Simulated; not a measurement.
# Be_Al in AlN (F-43m), charge 0

Wanted: the geometry of Be_Al at charge 0 in AlN (F-43m), and the states that it brings. We take a cell of 54 host atoms with 1 Al taken out and 1 Be put in.

Program: an electronic-structure code. Level of theory: plane-wave PAW DFT, r2SCAN; relaxation and single points of a defect supercell. Results are calculated unless marked as measured.

## 1. The starting structure

The cell holds 54 atoms: 26 Al, 27 N and 1 Be. Cell: a = 9.269 Å, b = 9.269 Å, c = 9.269 Å, α = 60.0°, β = 60.0°, γ = 60.0°. It derives from AlN (space group F-43m). Nearest the centre at fractional (0.333, 0.667, 0.667): Be35 at 0.00 Å, N34 at 1.89 Å, N30 at 1.89 Å, N18 at 1.89 Å, N36 at 1.89 Å, Al23 at 3.09 Å, Al31 at 3.09 Å, Al5 at 3.09 Å.

Structure file:

```xyz
54
Lattice="0.0000 6.5542 6.5542 6.5542 0.0000 6.5542 6.5542 6.5542 0.0000" Properties=species:S:1:pos:R:3 pbc="T T T"
Al    0.0000    0.0000    0.0000
N     1.0924    1.0924    1.0924
Al    2.1847    2.1847    0.0000
N     3.2771    3.2771    1.0924
Al    4.3695    4.3695    0.0000
N     5.4618    5.4618    1.0924
Al    2.1847    0.0000    2.1847
N     3.2771    1.0924    3.2771
Al    4.3695    2.1847    2.1847
N     5.4618    3.2771    3.2771
Al    6.5542    4.3695    2.1847
N     7.6466    5.4618    3.2771
Al    4.3695    0.0000    4.3695
N     5.4618    1.0924    5.4618
Al    6.5542    2.1847    4.3695
N     7.6466    3.2771    5.4618
Al    8.7389    4.3695    4.3695
N     9.8313    5.4618    5.4618
Al    0.0000    2.1847    2.1847
N     1.0924    3.2771    3.2771
Al    2.1847    4.3695    2.1847
N     3.2771    5.4618    3.2771
Al    4.3695    6.5542    2.1847
N     5.4618    7.6466    3.2771
Al    2.1847    2.1847    4.3695
N     3.2771    3.2771    5.4618
Al    4.3695    4.3695    4.3695
N     5.4618    5.4618    5.4618
Al    6.5542    6.5542    4.3695
N     7.6466    7.6466    5.4618
Al    4.3695    2.1847    6.5542
N     5.4618    3.2771    7.6466
Al    6.5542    4.3695    6.5542
N     7.6466    5.4618    7.6466
Be    8.7389    6.5542    6.5542
N     9.8313    7.6466    7.6466
Al    0.0000    4.3695    4.3695
N     1.0924    5.4618    5.4618
Al    2.1847    6.5542    4.3695
N     3.2771    7.6466    5.4618
Al    4.3695    8.7389    4.3695
N     5.4618    9.8313    5.4618
Al    2.1847    4.3695    6.5542
N     3.2771    5.4618    7.6466
Al    4.3695    6.5542    6.5542
N     5.4618    7.6466    7.6466
Al    6.5542    8.7389    6.5542
N     7.6466    9.8313    7.6466
Al    4.3695    4.3695    8.7389
N     5.4618    5.4618    9.8313
Al    6.5542    6.5542    8.7389
N     7.6466    7.6466    9.8313
Al    8.7389    8.7389    8.7389
N     9.8313    9.8313    9.8313
```

Screening for the image-charge correction: ε∞ = 4.64, ε0 = 8.51, computed on the host (DFPT, PBEsol, on the r2SCAN cell), and a cell off the functional's own equilibrium shifts the ionic part.

The cell's shortest repeat is 9.3 Å.

The run is spin-polarised, with the moment locked to 1 μB.

## 2. Relaxation, r2SCAN

Random displacements of about 0.05 Å break the site symmetry at the start, so that the relaxation can reach a distorted minimum if there is one. Forces are taken at one point at (¼, ¼, ¼). The electron count is odd, so at least one spin is unpaired; this run locks the moment at 1 μB.

q0_M1.relax/input.yaml

```yaml
crystal:
  lattice:
    - [0.0, 2.18472995, 2.18472995]
    - [2.18472995, 0.0, 2.18472995]
    - [2.18472995, 2.18472995, 0.0]
  atoms:
    - { symbol: Al, position: [0.0, 0.0, 0.0] }
    - { symbol: "N", position: [0.25, 0.25, 0.25] }
  supercell: [3, 3, 3]
  defects: [{ substitution: { at: 34, symbol: Be } }]
basis:
  ecutwfc: 500
  xc_grid: 2
hamiltonian:
  xc: r2scan
  pseudopotentials: { kind: paw, paw: { folder: soft_1 } }
kpoints:
  mp_grid: { grid: [1, 1, 1], shift: [0.25, 0.25, 0.25] }
magnetization:
  spin_polarized: true
  initial_magnetization: 1
  spin_locking: { lock_magnetization: hard }
scf:
  occupations: { method: fixed }
  max_iter: 80
output:
  forces: true
  charged_corrections: { epsilon: 4.64, static_epsilon: 8.51 }
relax:
  f_tol: 0.02
  max_steps: 80
  random_displacement: { amplitude: 0.05, seed: 4180 }
checkpoint:
  write: "../q0_M1.relax.run"
  compress: false
  write_wavefunctions: true
  write_every: 100000
```

Started as:

```sh
> dft run input.yaml --threads 4 --pin off --max-ram 7536MiB --backend cpu --events-out ev --progress --plain --runs-dir out
```

Numbers of over 12 decimals in the logs are rounded to 6 here.

The program printed:

```text
[... repeated set-up lines and file paths are left out, and long positions are rounded to six places ...]
Warning: This run holds its total moment fixed (magnetization.spin_locking.lock_magnetization: hard) and mixes its density by anderson or broyden (scf.mixing.algorithm, typed or taken by auto). [...]
Engine: dft, aarch64-unknown-linux-gnu
Pseudopotentials: kind: paw
Pseudopotential: Al, paw, valence charge 3, recommended cutoff 500 eV (meta_gga), soft_1/Al.paw
Pseudopotential: N, paw, valence charge 5, recommended cutoff 500 eV (meta_gga), soft_1/N.paw
Pseudopotential: Be, paw, valence charge 2, recommended cutoff 500 eV (meta_gga), soft_1/Be.paw
Functional definition: r2SCAN
  parameter k0 = 0.174
  parameter k1 = 0.065
  parameter a1 = 4.9479
  exchange = r2scan_x(k0 = k0, k1 = k1, a1 = a1)
  correlation = r2scan_c
Crystal: 54 atoms, lattice volume = 563.102 Å³
Basis set: ecut = 500 eV, 14331 PW (Γ), exchange–correlation on 144×144×144 points (8 copies of the dense FFT grid, shifted against one another)
Bands: 162, of which v1, the nominal top of the filled ones, is band 108 counted from 1 (107 counted from 0)
Symmetry: 1 space group operations
k-points: 1
Non-local potential: Al, projectors of the file, l = 0: 2, l = 1: 2, l = 2: 1
Non-local potential: N, projectors of the file, l = 0: 2, l = 1: 2, l = 2: 1
Non-local potential: Be, projectors of the file, l = 0: 2, l = 1: 2, l = 2: 1
PAW form: soft (Blöchl's): semilocal exchange-correlation on the pseudo side does not see the compensation charge
PAW frozen core: Al, regenerated for the run's functional (the file was generated under x = pbe(κ = 0.804, μ = 0.219515), c = pbe(β = 0.066725))
PAW frozen core: N, regenerated for the run's functional (the file was generated under x = pbe(κ = 0.804, μ = 0.219515), c = pbe(β = 0.066725))
PAW frozen core: Be, regenerated for the run's functional (the file was generated under x = pbe(κ = 0.804, μ = 0.219515), c = pbe(β = 0.066725))
PAW one-centre angular grid: Al, 302 points (default); XC on 160 Gauss nodes
PAW one-centre angular grid: N, 302 points (default); XC on 160 Gauss nodes
PAW one-centre angular grid: Be, 302 points (default); XC on 224 Gauss nodes
Initial density: superposition of atomic densities (chi_scale 0.1, normalization cell, long waves kept (reshape's long-wave potential 0.05 eV rms))
Starting moments: Σ|m| = 1 μB on 54 of 54 sites
Initial wavefunctions: pseudopotential atomic-orbital guess
Functional: x = r2scan, c = r2scan; τ floored in thin density (d = 2e-4 eV/Å³)
SCF iter   1: F=—  HF=-24640.490002 eV  |F-HF|=—  |Δ(HF+E_count)|=         —  Δρ=6.76e-2 (↑6.76e-2 ↓6.69e-2)  dr2=1.25e2  dr2_τ=3.63e0  dr2_m=1.68e-1  M=1.000 μB ∫|m|=1.010 μB  β_m=1.20  ethr=3.10e-3  ⟨swp⟩=5.0  Hψ=1052  notcnv=0  defer=100
preconditioner: auto → Resta (q_TF=auto, 2.324 Å⁻¹)  ε∞=3.3  [insulator: Δε(μ)=0.141 eV  Ē_g=15.176 eV  n_scr=112 (ndim 8)  ℏωp=22.9 eV  f_vac=0.000  ε∞_Penn≈3.3]
spin=Collinear: Resta preconditioning applied to the charge; magnetization (m = ρ↑ − ρ↓) channel mixes plain (no charge-response kernel on spin).
SCF iter   2: F=—  HF=-24616.004334 eV  |F-HF|=—  |Δ(HF+E_count)|=    2.45e1  Δρ=3.50e-2 (↑3.50e-2 ↓3.48e-2)  dr2=3.40e1  dr2_τ=2.78e-1  dr2_m=1.21e-3  M=1.000 μB ∫|m|=1.152 μB  β_m=1.20  ethr=3.10e-3  ⟨swp⟩=3.0  Hψ=570  notcnv=0  defer=103  κ⁻¹=1.0e0(r=1)
SCF iter   3: F=—  HF=-24612.388577 eV  |F-HF|=—  |Δ(HF+E_count)|=    3.62e0  Δρ=1.79e-2 (↑1.77e-2 ↓1.79e-2)  dr2=4.41e0  dr2_τ=4.92e-2  dr2_m=2.11e-2  M=1.000 μB ∫|m|=1.206 μB  β_m=1.20  ethr=3.10e-3  ⟨swp⟩=2.5  Hψ=448  notcnv=0  defer=101  κ⁻¹=6.3e-2(r=2)
SCF iter   4: F=—  HF=-24612.901141 eV  |F-HF|=—  |Δ(HF+E_count)|=   5.13e-1  Δρ=1.20e-2 (↑1.20e-2 ↓1.20e-2)  dr2=1.71e0  dr2_τ=2.38e-2  dr2_m=6.82e-4  M=1.000 μB ∫|m|=1.187 μB  β_m=1.20  ethr=2.05e-3  ⟨swp⟩=1.5  Hψ=341  notcnv=0  defer=104  κ⁻¹=6.8e-3(r=3)
SCF iter   5: F=—  HF=-24613.099843 eV  |F-HF|=—  |Δ(HF+E_count)|=   1.99e-1  Δρ=6.09e-3 (↑2.21e-3 ↓6.09e-3)  dr2=3.82e-1  dr2_τ=7.45e-3  dr2_m=4.42e-2  M=1.000 μB ∫|m|=1.201 μB  β_m=1.20  ethr=7.97e-4  ⟨swp⟩=2.0  Hψ=323  notcnv=0  defer=101  κ⁻¹=1.3e-3(r=4)
SCF iter   6: F=—  HF=-24613.099700 eV  |F-HF|=—  |Δ(HF+E_count)|=   1.44e-4  Δρ=4.41e-3 (↑1.85e-3 ↓4.41e-3)  dr2=2.41e-1  dr2_τ=3.18e-3  dr2_m=1.81e-2  M=1.000 μB ∫|m|=1.187 μB  β_m=1.20  ethr=1.78e-4  ⟨swp⟩=1.5  Hψ=225  notcnv=0  defer=102  κ⁻¹=2.4e-4(r=5)
SCF iter   7: F=—  HF=-24613.091194 eV  |F-HF|=—  |Δ(HF+E_count)|=   8.51e-3  Δρ=8.03e-4 (↑7.62e-4 ↓8.03e-4)  dr2=6.78e-3  dr2_τ=1.88e-4  dr2_m=1.74e-4  M=1.000 μB ∫|m|=1.175 μB  β_m=1.20  ethr=1.12e-4  ⟨swp⟩=2.0  Hψ=339  notcnv=0  defer=105  κ⁻¹=1.4e-5(r=6)
SCF iter   8: F=—  HF=-24613.091735 eV  |F-HF|=—  |Δ(HF+E_count)|=   5.42e-4  Δρ=5.22e-4 (↑4.73e-4 ↓5.22e-4)  dr2=2.94e-3  dr2_τ=5.33e-5  dr2_m=9.82e-5  M=1.000 μB ∫|m|=1.178 μB  β_m=1.20  ethr=3.15e-6  ⟨swp⟩=2.0  Hψ=453  notcnv=0  defer=105  κ⁻¹=1.4e-5(r=7)
SCF iter   9: F=—  HF=-24613.092475 eV  |F-HF|=—  |Δ(HF+E_count)|=   7.40e-4  Δρ=2.61e-4 (↑1.83e-4 ↓2.61e-4)  dr2=8.13e-4  dr2_τ=1.20e-5  dr2_m=4.54e-5  M=1.000 μB ∫|m|=1.179 μB  β_m=1.20  ethr=1.37e-6  ⟨swp⟩=2.5  Hψ=416  notcnv=0  defer=105  κ⁻¹=3.9e-6(r=8)
SCF iter  10: F=—  HF=-24613.092554 eV  |F-HF|=—  |Δ(HF+E_count)|=   7.89e-5  Δρ=1.29e-4 (↑1.17e-4 ↓1.29e-4)  dr2=2.57e-4  dr2_τ=2.99e-6  dr2_m=5.67e-6  M=1.000 μB ∫|m|=1.178 μB  β_m=1.20  ethr=3.78e-7  ⟨swp⟩=2.0  Hψ=307  notcnv=0  defer=105  κ⁻¹=7.9e-6(r=8)
SCF iter  11: F=—  HF=-24613.092644 eV  |F-HF|=—  |Δ(HF+E_count)|=   8.98e-5  Δρ=5.60e-5 (↑3.52e-5 ↓5.60e-5)  dr2=3.69e-5  dr2_τ=7.47e-7  dr2_m=2.69e-6  M=1.000 μB ∫|m|=1.177 μB  β_m=1.20  ethr=1.19e-7  ⟨swp⟩=2.5  Hψ=423  notcnv=0  defer=105  κ⁻¹=5.5e-6(r=8)
SCF iter  12: F=—  HF=-24613.092641 eV  |F-HF|=—  |Δ(HF+E_count)|=   2.71e-6  Δρ=2.89e-5 (↑2.85e-5 ↓2.89e-5)  dr2=1.02e-5  dr2_τ=2.23e-7  dr2_m=6.36e-8  M=1.000 μB ∫|m|=1.177 μB  β_m=1.20  ethr=4.65e-9  ⟨swp⟩=3.0  Hψ=737  notcnv=0  κ⁻¹=1.8e-6(r=8)
SCF iter  13: F=—  HF=-24613.092636 eV  |F-HF|=—  |Δ(HF+E_count)|=   4.45e-6  Δρ=1.56e-5 (↑1.42e-5 ↓1.56e-5)  dr2=2.27e-6  dr2_τ=6.62e-8  dr2_m=7.42e-8  M=1.000 μB ∫|m|=1.177 μB  β_m=1.20  ethr=4.65e-9  ⟨swp⟩=3.0  Hψ=709  notcnv=0  κ⁻¹=3.3e-6(r=8)
SCF iter  14: F=-24613.092636 eV  HF=-24613.092636 eV  |F-HF|=9.11e-8  |Δ(HF+E_count)|=   2.95e-7  Δρ=6.40e-6 (↑6.40e-6 ↓6.08e-6)  dr2=3.95e-7  dr2_τ=1.07e-8  dr2_m=7.24e-9  M=1.000 μB ∫|m|=1.177 μB  ethr=1.05e-9  ⟨swp⟩=2.5  Hψ=625  notcnv=0
SCF 1 converged in 14 iterations: F = -24613.092636 eV  dr2 = 3.95e-7
[...]
relax step   4: F+E_penalty+E_count = -24615.00944814 eV  Δ(F+E_penalty+E_count) = -2.114e-1 eV  max|allowed force component| = 5.089e-1 eV/Å  Δτ_max = 0.1750 Å  (8 SCF iters, dr2 threshold 4.02e-5 eV, accepted)
relax step   5: F+E_penalty+E_count = -24615.06169912 eV  Δ(F+E_penalty+E_count) = -5.225e-2 eV  max|allowed force component| = 3.963e-1 eV/Å  Δτ_max = 0.1932 Å  (7 SCF iters, dr2 threshold 4.82e-5 eV, accepted)
relax step   6: F+E_penalty+E_count = -24615.07245970 eV  Δ(F+E_penalty+E_count) = -1.076e-2 eV  max|allowed force component| = 2.840e-1 eV/Å  Δτ_max = 0.1203 Å  (7 SCF iters, dr2 threshold 9.53e-5 eV, accepted)
relax step   7: F+E_penalty+E_count = -24615.09591888 eV  Δ(F+E_penalty+E_count) = -2.346e-2 eV  max|allowed force component| = 2.842e-2 eV/Å  Δτ_max = 0.0410 Å  (6 SCF iters, dr2 threshold 4.14e-5 eV, accepted)
relax step   8: F+E_penalty+E_count = -24615.09592154 eV  Δ(F+E_penalty+E_count) = -2.657e-6 eV  max|allowed force component| = 2.804e-2 eV/Å  Δτ_max = 0.0000 Å  (5 SCF iters, accepted)
relax step   9: F+E_penalty+E_count = -24615.09600031 eV  Δ(F+E_penalty+E_count) = -7.878e-5 eV  max|allowed force component| = 2.753e-2 eV/Å  Δτ_max = 0.0093 Å  (8 SCF iters, accepted)
relax step  10: F+E_penalty+E_count = -24615.09603113 eV  Δ(F+E_penalty+E_count) = -3.082e-5 eV  max|allowed force component| = 1.491e-2 eV/Å  Δτ_max = 0.0040 Å  (6 SCF iters, dr2 threshold 7.31e-7 eV, accepted)
iter 1 solved again at ethr=1.00e-10 eV; its pass at ethr=3.10e-3 eV (dr2=2.15e-7 eV) is discarded
SCF iter   1: F=—  HF=-24615.096031 eV  |F-HF|=—  |Δ(HF+E_count)|=         —  Δρ=3.89e-6 (↑3.65e-6 ↓3.89e-6)  dr2=2.15e-7  dr2_τ=1.56e-9  dr2_m=8.87e-10  M=1.000 μB ∫|m|=1.169 μB  β_m=1.20  ethr=1.00e-10  ⟨swp⟩=1.0  Hψ=764  notcnv=0  defer=100
SCF iter   2: F=—  HF=-24615.096031 eV  |F-HF|=—  |Δ(HF+E_count)|=   1.09e-8  Δρ=2.73e-6 (↑2.72e-6 ↓2.73e-6)  dr2=1.14e-7  dr2_τ=8.29e-10  dr2_m=5.52e-11  M=1.000 μB ∫|m|=1.169 μB  β_m=1.20  ethr=1.00e-10  ⟨swp⟩=1.0  Hψ=224  notcnv=0  defer=100  κ⁻¹=1.0e0(r=1)
SCF iter   3: F=-24615.096031 eV  HF=-24615.096031 eV  |F-HF|=2.47e-9  |Δ(HF+E_count)|=   2.66e-8  Δρ=7.45e-7 (↑7.04e-7 ↓7.45e-7)  dr2=1.03e-8  dr2_τ=1.39e-10  dr2_m=1.47e-10  M=1.000 μB ∫|m|=1.169 μB  ethr=4.65e-11  ⟨swp⟩=3.0  Hψ=735  notcnv=0
SCF 11 converged in 3 iterations: F = -24615.096031 eV  dr2 = 1.03e-8
relax step  11: F+E_penalty+E_count = -24615.09603117 eV  Δ(F+E_penalty+E_count) = -3.864e-8 eV  max|allowed force component| = 1.491e-2 eV/Å  Δτ_max = 0.0000 Å  (3 SCF iters, accepted)
NSCF: frozen V_eff on 1 k-points
the band table was solved once a step of the walk had ended and its energy, with any forces and stress, was formed, with the checks that follow a solve (1895 applications of the Hamiltonian). They found nothing against the state; [...]
iter 1 solved again at ethr=4.79e-12 eV; its pass at ethr=3.10e-3 eV (dr2=1.03e-8 eV) is discarded
SCF iter   1: F=—  HF=-24615.096031 eV  |F-HF|=—  |Δ(HF+E_count)|=         —  Δρ=7.44e-7 (↑7.03e-7 ↓7.44e-7)  dr2=1.03e-8  dr2_τ=1.39e-10  dr2_m=1.47e-10  M=1.000 μB ∫|m|=1.169 μB  β_m=1.20  ethr=4.79e-12  ⟨swp⟩=1.0  Hψ=906  notcnv=0
SCF iter   2: F=-24615.096031 eV  HF=-24615.096031 eV  |F-HF|=1.99e-9  |Δ(HF+E_count)|=   1.94e-9  Δρ=5.23e-7 (↑5.16e-7 ↓5.23e-7)  dr2=5.55e-9  dr2_τ=3.87e-11  dr2_m=6.68e-12  M=1.000 μB ∫|m|=1.169 μB  ethr=4.77e-12  ⟨swp⟩=2.0  Hψ=547  notcnv=0
SCF 12 converged in 2 iterations: F = -24615.096031 eV  dr2 = 5.55e-9
NSCF: frozen V_eff on 1 k-points
the band table was solved once a step of the walk had ended and its energy, with any forces and stress, was formed, with the checks that follow a solve (1284 applications of the Hamiltonian). They found nothing against the state; [...]
SCF converged after 2 iterations
Stability not checked: this state was not tested for a lower state beside it, because the mixer in use, unlike msr1, does not test its closes by its own steps (another_mixer; see scf.mixing.algorithm and scf.lower_state_search)
Magnetization: 1.0000 μB (108.0000 up, 107.0000 down)
Absolute magnetization: 1.1719 μB (∫|ρ↑−ρ↓|, with the PAW one-centre terms)
Spin contamination: 0.0067 ħ² per cell (⟨S²⟩ above its minimum at these occupations)
Per-site moments (μB) at R_I (Å): [(2.4696782241360508e-5, 0.779042), (0.000463787, 0.779566), (2.0930373028362768e-5, 0.779201), [... 51 left out ...]
Free energy (F): -24615.096031 eV
Harris-Foulkes:  -24615.096031 eV  (|F-HF|=1.99e-9)
Internal energy: -24615.096031 eV  (E = F + TS)
E sigma→0 (E₀):  -24615.096031 eV
Fermi energy:    6.596644 (↑ 6.569975, ↓ 6.596644) eV
--- Per-component energies (eV) ---
  E_band       = 284.640947
  E_kinetic    = 4252.106204
  E_local      = -5711.997264  (includes V_loc(G=0)·N_el)
  E_nonlocal   = 1170.529341
  E_hartree    = 2116.648547
  E_xc         = -2579.333668
  E_vxc        = -3166.191139  (∫ρ·V_xc dr)
  E_paw        = -15919.694413  (= ΣΔE_a)
  E_vpaw       = -662.100064  (= ΣTr[D̂ρ^β])
  E_aug_tail   = -0.000179  (compensation charges beyond the density's cutoff)
  E_vtau       = 168.996990  (kinetic-family band-sum trace: ∫τ·v_τ [+ j·A + Jᵃ·Aᵃ] dr)
  E_ewald      = -7940.981512
  E_core_change = -2.373087  (= ΣΔE_core)
  E_smearing   = -0.000000  (= −TS)
  E_closure    = -0.000000  (closes the sum)
  Σ components = -24615.096031   (vs F -24615.096031, Δ=0.00e0)
--- Forces (eV/Å), atoms counted from 1 ---
  atom   1  Al    -0.00361152    -0.00096560     0.00032956
  atom   2  N      0.00413433    -0.00110054     0.00194440
  [... 2 atoms left out ...]
  atom   5  Al     0.00505930    -0.01204368     0.01390907
  [... 7 atoms left out ...]
  atom  13  Al     0.01489506     0.01136307    -0.01248658
  [... 4 atoms left out ...]
  atom  18  N     -0.00455698     0.00504979     0.00373345
  [... 4 atoms left out ...]
  atom  23  Al    -0.00846605     0.00238286    -0.00594159
  [... 6 atoms left out ...]
  atom  30  N      0.00583053    -0.00008730    -0.00785115
  atom  31  Al     0.00065632     0.00256022     0.00024015
  [... 2 atoms left out ...]
  atom  34  N     -0.00362690    -0.00041159     0.00434621
  atom  35  Be    -0.00287920     0.00166772     0.00568248
  atom  36  N      0.00784852    -0.00476649     0.00380495
  [... 16 atoms left out ...]
  atom  53  Al    -0.00628451    -0.00759762    -0.00524473
  [... 1 atom left out ...]
  max |Σ_I F_I| component: 6.78e-3 eV/Å
--- Band table (eV) ---
  k-point 0 ↑: bands = ["-9.0770", "-8.3773", "-8.0705", "-7.9089", [... 154 left out ...] "17.7903", "17.9154", "18.4109", "18.5630"]
  k-point 0 ↓: bands = ["-9.0134", "-8.2808", "-7.8910", "-7.8848", [... 154 left out ...] "17.7977", "17.9793", "18.4436", "18.5706"]
--- Relaxed structure (11 steps of the walk, 11 accepted, 0 SCFs on fresh bases) ---
  F+E_penalty+E_count = -24615.09603117 eV   max|allowed force component| = 1.491e-2 eV/Å
  atoms:
    - { symbol: Al, position: [-0.000123, -0.000261, -0.000885] }
    - { symbol: N, position: [0.082582, 0.083636, 0.083026] }
    [... 2 atoms left out ...]
    - { symbol: Al, position: [-0.002686, 0.007385, 0.663336] }
    [... 7 atoms left out ...]
    - { symbol: Al, position: [-0.002644, 0.663955, 0.006699] }
    [... 4 atoms left out ...]
    - { symbol: N, position: [0.048441, 0.761471, 0.760797] }
    [... 4 atoms left out ...]
    - { symbol: Al, position: [0.333946, -0.003952, 0.665168] }
    [... 6 atoms left out ...]
    - { symbol: N, position: [0.415058, 0.426460, 0.745657] }
    - { symbol: Al, position: [0.333957, 0.665799, -0.004640] }
    [... 2 atoms left out ...]
    - { symbol: N, position: [0.414939, 0.746355, 0.425846] }
    - { symbol: Be, position: [0.381473, 0.650547, 0.649899] }
    - { symbol: N, position: [0.415091, 0.745702, 0.745121] }
    [... 16 atoms left out ...]
    - { symbol: Al, position: [0.664420, 0.666181, 0.665575] }
    [... 1 atom left out ...]
```

The job ended after 3.1 min (4 threads of Arm Neoverse V1, shared host; peak memory 1.8 GiB).

Step by step:

```csv
step,energy less that of the first step (eV),largest force component (eV/Å)
1,0.0000,1.8216
2,-1.2419,1.0787
3,-1.7054,0.4652
4,-1.9168,0.5089
5,-1.9691,0.3963
6,-1.9798,0.2840
7,-2.0033,0.0284
8,-2.0033,0.0280
9,-2.0034,0.0275
10,-2.0034,0.0149
11,-2.0034,0.0149
```

The atoms that moved most (Å, from the sites as typed, ahead of the random displacement, the mean shift of all atoms taken out):

```csv
atom,dx,dy,dz,length
Be35,-0.211,0.211,0.211,0.366
N18,0.150,-0.153,-0.152,0.263
N36,-0.056,-0.037,-0.037,0.077
N34,0.040,0.054,-0.034,0.076
N30,0.040,-0.034,0.055,0.076
Al17,-0.028,-0.040,-0.040,0.063
Al5,0.031,-0.034,0.032,0.056
Al13,0.030,0.032,-0.034,0.056
```

The largest force component ends at 0.0149 eV/Å, within the tolerance of 0.02 eV/Å. The energy fell by 2.00 eV, counted from the randomly displaced start.

Neighbours of Be35 at the end:

```csv
atom,distance (Å)
N36,1.727
N34,1.728
N30,1.728
N18,2.520
Al53,2.775
Al47,2.780
Al51,2.780
Al31,3.074
Al23,3.074
Al25,3.079
Al29,3.079
Al21,3.080
Al33,3.080
```

[end of part 1 of 2]

[Logs are printed without paths, hosts, clocks, repeated set-up lines and the standing remarks that a program may print on its own settings, such as how far it seeks lower states.]

[Hosts, paths, dates, database ids (printed as entryN), source tags and the programs' standing remarks are cut or masked in the printed files.]

[A defect's name tells the site on which it was built; relaxed atoms can leave that site.]

[For some hosts the program warned that the k-mesh of the response run may be too coarse for force constants and the static dielectric constant; such warnings are not shown here.]
